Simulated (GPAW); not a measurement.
# CsH (Pm-3m): changed settings of a GW run in GPAW

Aim: change inputs of a GW run on CsH (Pm-3m) and see what moves.

Calculated with GPAW 26.7.0; LDA and many-body steps on it, plane waves.

### 1. Set-up

The structure is cubic, space group Pm-3m (No. 221). The conventional cell has a = 3.818 Å, b = 3.818 Å, c = 3.818 Å, α = 90.00°, β = 90.00°, γ = 90.00°. Cs has 8 H at 3.31 Å nearest. H has 8 Cs at 3.31 Å nearest. Farther neighbours are not listed.

Structure file:

```xyz
2
Lattice="3.8184 0.0000 0.0000 0.0000 3.8184 0.0000 0.0000 0.0000 3.8184" Properties=species:S:1:pos:R:3 pbc="T T T"
Cs    0.0000    0.0000    0.0000
H     1.9092    1.9092    1.9092
```

The cell and positions are those that the Materials Project relaxed with its own functionals (PBE, PBE+U or r2SCAN), kept fixed. Spin-orbit coupling is left out unless a step names it.

### 2. Base

This step: GPAW 26.7.0; G0W0 on LDA, plane waves, PAW.

Now the one-shot GW correction: screening in the RPA, then the self-energy of the levels asked for.

Input file run.py:

```python
import json
import numpy as np
from gpaw.mpi import world
from gpaw.response.g0w0 import G0W0

gw = G0W0('full.gpw',
    filename='gw',
    kpts=[0, 4, 9],
    bands=(3, 7),
    ecut=75,
    nbands=82,
    integrate_gamma='WS',
    ppa=True)
gw.calculate()
res = {mode: {k: v for k, v in r.items() if k != 'sigma_eskwn'}
       for mode, r in gw.all_results.items()}

if world.rank == 0:
    with open('result.json', 'w') as f:
        json.dump(res, f, default=lambda x: x.tolist())
```

Command:

```bash
mpirun -n 4 gpaw python run.py
```

Numbers of over 12 decimals in the logs are rounded to 6 here.

The log of the run:

```text
Using integrator: PointIntegrator
FrequencyGridDescriptor(from 0.000+0.000j to 0.000+27.211j eV, 2 points)
Nonperiodic BCs:  [False False False]
Using integrator: PointIntegrator
FrequencyGridDescriptor(from 0.000+0.000j to 0.000+27.211j eV, 2 points)
Nonperiodic BCs:  [False False False]
  ___  _ _ _
 |   || | | |
 | | || | | |
 |__ ||_____|
 |___|

BZ k-points: Symmetries present (total): 48

  [... matrices ...]
64 k-points: 4 x 4 x 4 Monkhorst-Pack grid + [1/8,1/8,1/8]
10 k-points in the irreducible part of the Brillouin zone
       k-points in crystal coordinates                weights
   0:     0.00000000    0.00000000    0.00000000          1/64
   1:     0.25000000    0.00000000    0.00000000          6/64
   2:     0.25000000    0.25000000    0.00000000         12/64
   3:     0.25000000    0.25000000    0.25000000          8/64
   4:     0.50000000    0.00000000    0.00000000          3/64
   5:     0.50000000    0.25000000    0.00000000         12/64
   6:     0.50000000    0.25000000    0.25000000         12/64
   7:     0.50000000    0.50000000    0.00000000          3/64
   8:     0.50000000    0.50000000    0.25000000          6/64
   9:     0.50000000    0.50000000    0.50000000          1/64

Distributing spins, k-points and bands (1 x 3 x 4) over 4 processes
Number of blocks: 1

Quasi particle states:
k-points (IBZ indices): [0, 4, 9]
Band range: (3, 7)
  [... matrices ...]
Computational parameters:
Plane wave cut-off: 75 eV
Number of bands: 82
Coulomb cutoff: None
Broadening: 0.1 eV

fxc modes: GW
Kernel: RPA
Using Godby-Needs plasmon-pole approximation:
  Fitting energy: i*E0, E0 = 1.000 Hartree
Summing all q:

Calculating screened Coulomb potential
No Coulomb truncation
FrequencyGridDescriptor(from 0.000+0.000j to 0.000+27.211j eV, 2 points)
Removing empty qpoint cache files...

Calculating chi0 body with:
    Ground state adapter containing:
    Number of spins: 1
    Number of kpoints: 64
    Number of irreducible kpoints: 10
    Number of completely occupied states: 5
    Number of partially occupied states: 5
    Occupied states memory: 1.0546875 M / cpu

    Linear response parametrization:
    q_c: [0.0, 0.0, 0.0]
    Number of frequency points: 2
    Planewave cutoff: 75.0
    Number of bands: 82
    Number of planewaves: 81
    Broadening (eta): 1e-06
    comm.size: 4
    kncomm.size: 4
    blockcomm.size: 1

    Memory estimate of potentially large arrays:
        chi0_wGG: 0.200226 M / cpu
Integrating chi0 body.

Symmetries of q_c:
    Direct symmetries (Uq -> q): 48
    Indirect symmetries (TUq -> q): 0
In total 48 allowed symmetries.

  [... matrices ...]
10 groups of equivalent kpoints. 84.375% reduction.

Integral kind: response function
Integrating chi0 head and wings.

Symmetries of q_c:
    Direct symmetries (Uq -> q): 48
    Indirect symmetries (TUq -> q): 0
In total 48 allowed symmetries.

  [... matrices ...]
10 groups of equivalent kpoints. 84.375% reduction.

Integral kind: response function wings

Calculating chi0 body with:
    Ground state adapter containing:
    Number of spins: 1
    Number of kpoints: 64
    Number of irreducible kpoints: 10
    Number of completely occupied states: 5
    Number of partially occupied states: 5
    Occupied states memory: 1.0546875 M / cpu

    Linear response parametrization:
[... the further q-points ...]

Results:
f:      Occupation numbers
eps:     KS-eigenvalues [eV]
vxc:     KS vxc [eV]
exx:     Exact exchange [eV]
sigma:   Self-energies [eV]
dsigma:  Self-energy derivatives
Z:       Renormalization factors
qp:      QP-energies [eV]

k-point 0 (0): (0.000, 0.000, 0.000)                GW
band       f     eps     vxc     exx   sigma  dsigma       Z      qp
                                                                   GW
   3   1.000  -4.266 -17.592 -21.692   2.596  -0.248   0.802  -5.472
   4   1.000   1.548  -9.383 -12.963   1.973  -0.279   0.782   0.291
   5   0.000   6.758  -9.555  -4.679  -3.587  -0.200   0.834   7.833
   6   0.000   6.758  -9.555  -4.679  -3.587  -0.200   0.834   7.832

k-point 1 (4): (0.500, 0.000, 0.000)                GW
band       f     eps     vxc     exx   sigma  dsigma       Z      qp
                                                                   GW
   3   1.000  -4.106 -17.853 -21.897   2.569  -0.237   0.808  -5.299
   4   1.000   3.406 -10.766 -13.941   1.649  -0.265   0.790   2.200
[...]
k-point 2 (9): (0.500, 0.500, 0.500)                GW
band       f     eps     vxc     exx   sigma  dsigma       Z      qp
                                                                   GW
[...]
4   1.000   3.685  -9.769 -12.812   1.466  -0.270   0.788   2.444
   5   0.000   6.142  -8.504  -4.296  -3.250  -0.195   0.837   6.944
   6   0.000   6.142  -8.504  -4.296  -3.250  -0.195   0.837   6.944
```

The job ended after 19 s (4 MPI ranks of Arm Neoverse V2, shared host; peak memory 1 GiB; 77 s of CPU time).

Numbers from this step:

- G0W0 gap on the points computed: 4.412 eV
- least direct G0W0 gap on the computed points: 4.500 eV
- Z at the valence top: 0.7876
- Z at the conduction bottom: 0.8378
- starting gap on the mesh: 2.272 eV
- k of the valence top: 0.5, 0.5, 0.5
- k of the conduction bottom: 0.5, 0, 0

The gap on the mesh goes from 2.27 eV to 4.41 eV, a correction of +2.14 eV.

### 3. Fewer bands

Edit run.py of step 2 so:

```diff
@@ -9,4 +9,4 @@
     bands=(3, 7),
-    ecut=75,
-    nbands=82,
+    ecut=100,
+    nbands=9,
     integrate_gamma='WS',
```

Command:

```bash
mpirun -n 4 gpaw python run.py
```

The log of the run:

```text
Using integrator: PointIntegrator
FrequencyGridDescriptor(from 0.000+0.000j to 0.000+27.211j eV, 2 points)
Nonperiodic BCs:  [False False False]
Using integrator: PointIntegrator
FrequencyGridDescriptor(from 0.000+0.000j to 0.000+27.211j eV, 2 points)
Nonperiodic BCs:  [False False False]
  ___  _ _ _
 |   || | | |
 | | || | | |
 |__ ||_____|
 |___|

BZ k-points: Symmetries present (total): 48

  [... matrices ...]
64 k-points: 4 x 4 x 4 Monkhorst-Pack grid + [1/8,1/8,1/8]
10 k-points in the irreducible part of the Brillouin zone
       k-points in crystal coordinates                weights
   0:     0.00000000    0.00000000    0.00000000          1/64
   1:     0.25000000    0.00000000    0.00000000          6/64
   2:     0.25000000    0.25000000    0.00000000         12/64
[...]
8:     0.50000000    0.50000000    0.25000000          6/64
   9:     0.50000000    0.50000000    0.50000000          1/64

Distributing spins, k-points and bands (1 x 3 x 4) over 4 processes
Number of blocks: 1

Quasi particle states:
k-points (IBZ indices): [0, 4, 9]
Band range: (3, 7)
  [... matrices ...]
Computational parameters:
Plane wave cut-off: 100 eV
Number of bands: 9
Coulomb cutoff: None
Broadening: 0.1 eV

fxc modes: GW
Kernel: RPA
Using Godby-Needs plasmon-pole approximation:
  Fitting energy: i*E0, E0 = 1.000 Hartree
Summing all q:

Calculating screened Coulomb potential
No Coulomb truncation
FrequencyGridDescriptor(from 0.000+0.000j to 0.000+27.211j eV, 2 points)
Removing empty qpoint cache files...

Calculating chi0 body with:
    Ground state adapter containing:
    Number of spins: 1
    Number of kpoints: 64
    Number of irreducible kpoints: 10
    Number of completely occupied states: 5
    Number of partially occupied states: 5
[...]
chi0_wGG: 0.461700 M / cpu
Integrating chi0 body.

Symmetries of q_c:
    Direct symmetries (Uq -> q): 48
    Indirect symmetries (TUq -> q): 0
In total 48 allowed symmetries.

  [... matrices ...]
10 groups of equivalent kpoints. 84.375% reduction.

Integral kind: response function
Integrating chi0 head and wings.

Symmetries of q_c:
    Direct symmetries (Uq -> q): 48
    Indirect symmetries (TUq -> q): 0
In total 48 allowed symmetries.

  [... matrices ...]
10 groups of equivalent kpoints. 84.375% reduction.

Integral kind: response function wings

Calculating chi0 body with:
    Ground state adapter containing:
    Number of spins: 1
    Number of kpoints: 64
    Number of irreducible kpoints: 10
    Number of completely occupied states: 5
    Number of partially occupied states: 5
    Occupied states memory: 1.0546875 M / cpu

    Linear response parametrization:
[... the further q-points ...]

Results:
f:      Occupation numbers
eps:     KS-eigenvalues [eV]
vxc:     KS vxc [eV]
exx:     Exact exchange [eV]
sigma:   Self-energies [eV]
dsigma:  Self-energy derivatives
Z:       Renormalization factors
qp:      QP-energies [eV]

k-point 0 (0): (0.000, 0.000, 0.000)                GW
band       f     eps     vxc     exx   sigma  dsigma       Z      qp
                                                                   GW
   3   1.000  -4.266 -17.592 -21.692   2.910  -0.233   0.811  -5.231
   4   1.000   1.548  -9.383 -12.963   2.902  -0.283   0.780   1.019
   5   0.000   6.758  -9.555  -4.679  -2.012  -0.170   0.855   9.207
[...]
k-point 1 (4): (0.500, 0.000, 0.000)                GW
band       f     eps     vxc     exx   sigma  dsigma       Z      qp
                                                                   GW
[...]
k-point 2 (9): (0.500, 0.500, 0.500)                GW
band       f     eps     vxc     exx   sigma  dsigma       Z      qp
                                                                   GW
[...]
5   0.000   6.142  -8.504  -4.296  -1.711  -0.161   0.861   8.292
   6   0.000   6.142  -8.504  -4.296  -1.709  -0.161   0.861   8.294
```

Run time: 7.7 s. Hardware: 4 MPI ranks; peak memory 0.88 GiB.

Numbers from this step:

- G0W0 gap on the points computed: 4.852 eV
- least direct G0W0 gap on the computed points: 4.963 eV
- Z at the valence top: 0.7937
- Z at the conduction bottom: 0.8592
- starting gap on the mesh: 2.272 eV
- k of the valence top: 0.5, 0.5, 0.5
- k of the conduction bottom: 0.5, 0, 0

### 4. Response cutoff of 2 eV

Edit run.py of step 3 so:

```diff
@@ -9,4 +9,4 @@
     bands=(3, 7),
-    ecut=100,
-    nbands=9,
+    ecut=2,
+    nbands=25,
     integrate_gamma='WS',
```

Command:

```bash
mpirun -n 4 gpaw python run.py
```

The log of the run:

```text
Using integrator: PointIntegrator
FrequencyGridDescriptor(from 0.000+0.000j to 0.000+27.211j eV, 2 points)
Nonperiodic BCs:  [False False False]
Using integrator: PointIntegrator
FrequencyGridDescriptor(from 0.000+0.000j to 0.000+27.211j eV, 2 points)
Nonperiodic BCs:  [False False False]
  ___  _ _ _
 |   || | | |
 | | || | | |
 |__ ||_____|
 |___|

BZ k-points: Symmetries present (total): 48

  [... matrices ...]
64 k-points: 4 x 4 x 4 Monkhorst-Pack grid + [1/8,1/8,1/8]
10 k-points in the irreducible part of the Brillouin zone
       k-points in crystal coordinates                weights
   0:     0.00000000    0.00000000    0.00000000          1/64
   1:     0.25000000    0.00000000    0.00000000          6/64
   2:     0.25000000    0.25000000    0.00000000         12/64
[...]
8:     0.50000000    0.50000000    0.25000000          6/64
   9:     0.50000000    0.50000000    0.50000000          1/64

Distributing spins, k-points and bands (1 x 3 x 4) over 4 processes
Number of blocks: 1

Quasi particle states:
k-points (IBZ indices): [0, 4, 9]
Band range: (3, 7)
  [... matrices ...]
Computational parameters:
Plane wave cut-off: 2 eV
Number of bands: 25
Coulomb cutoff: None
Broadening: 0.1 eV

fxc modes: GW
Kernel: RPA
Using Godby-Needs plasmon-pole approximation:
  Fitting energy: i*E0, E0 = 1.000 Hartree
Summing all q:

Calculating screened Coulomb potential
No Coulomb truncation
FrequencyGridDescriptor(from 0.000+0.000j to 0.000+27.211j eV, 2 points)
Removing empty qpoint cache files...

Calculating chi0 body with:
    Ground state adapter containing:
    Number of spins: 1
    Number of kpoints: 64
    Number of irreducible kpoints: 10
    Number of completely occupied states: 5
    Number of partially occupied states: 5
    Occupied states memory: 1.0546875 M / cpu

    Linear response parametrization:
    q_c: [0.0, 0.0, 0.0]
    Number of frequency points: 2
    Planewave cutoff: 2.0
    Number of bands: 25
    Number of planewaves: 1
    Broadening (eta): 1e-06
    comm.size: 4
    kncomm.size: 4
    blockcomm.size: 1

    Memory estimate of potentially large arrays:
        chi0_wGG: 3.0517578125e-05 M / cpu
Integrating chi0 body.

Symmetries of q_c:
    Direct symmetries (Uq -> q): 48
    Indirect symmetries (TUq -> q): 0
In total 48 allowed symmetries.

  [... matrices ...]
10 groups of equivalent kpoints. 84.375% reduction.

Integral kind: response function
Integrating chi0 head and wings.

Symmetries of q_c:
    Direct symmetries (Uq -> q): 48
    Indirect symmetries (TUq -> q): 0
In total 48 allowed symmetries.

  [... matrices ...]
10 groups of equivalent kpoints. 84.375% reduction.

Integral kind: response function wings

Calculating chi0 body with:
    Ground state adapter containing:
    Number of spins: 1
    Number of kpoints: 64
    Number of irreducible kpoints: 10
    Number of completely occupied states: 5
    Number of partially occupied states: 5
    Occupied states memory: 1.0546875 M / cpu

    Linear response parametrization:
    q_c: [0.25, 0.0, 0.0]
    Number of frequency points: 2
    Planewave cutoff: 2.0
    Number of bands: 25
    Number of planewaves: 1
    Broadening (eta): 1e-06
    comm.size: 4
    kncomm.size: 4
    blockcomm.size: 1

    Memory estimate of potentially large arrays:
        chi0_wGG: 3.0517578125e-05 M / cpu
Integrating chi0 body.

Symmetries of q_c:
    Direct symmetries (Uq -> q): 8
    Indirect symmetries (TUq -> q): 0
In total 8 allowed symmetries.

  [... matrices ...]
24 groups of equivalent kpoints. 62.5% reduction.

Integral kind: response function

[... 3 further calls ...]

--- the script ended with ---
ValueError: zero-size array to reduction operation maximum which has no identity
```

Elapsed: 15 s, on 4 MPI ranks; peak memory 0.86 GiB.

The run stopped with an error after 15 s.

The program's words: ValueError: zero-size array to reduction operation maximum which has no identity

The fault put into this input: response cutoff of 2 eV.

### 5. The runs together

Times are wall times on 4 MPI ranks of Arm Neoverse V2, shared host, good to a factor of about two.

```tsv
run	mesh	bands	screening cutoff (eV)	DFT gap (eV)	gap on the mesh (eV)	direct (eV)	time
base	4×4×4	82	75	2.272	4.412	4.500	19 s
fewer bands	4×4×4	9	100	2.272	4.852	4.963	7.7 s
```

### 6. Summary of results

| Property | Result |
| --- | --- |
| base | 4.412 eV |
| fewer bands | 4.852 eV |
| known limits | not at the basis limit; no spin-orbit coupling; coarse k mesh |

Fewer bands: +0.439 eV against base (keys changed: ecut_chi and nbands; the shift is their joint effect). Bands and cutoff are finite, so the gap is not at the basis limit. The miss can reach some tenths of an eV and take either sign; the mesh is an error of its own. These stock PAW sets were not made for GW. In the G0W0 runs levels were corrected at 3 k points alone, so a gap called «on the mesh» is the least over those, and an edge elsewhere would be missed. The 4×4×4 mesh is coarse for this cell, which bears on the long-range parts of exchange and screening. The many-body steps are scalar-relativistic: spin-orbit coupling is not in them.

[Paths, hosts, dates, memory and timing lines, banners, echoed tables and standing remarks are left out of the program output.]

[Logs are printed without paths, hosts, clocks, repeated set-up lines and the standing remarks that a program may print on its own settings, such as how far it seeks lower states.]

[Runs of the session that timed out or met a known fault of the program may be left out.]

[Hosts, paths, dates, database ids (printed as entryN), source tags and the programs' standing remarks are cut or masked in the printed files.]
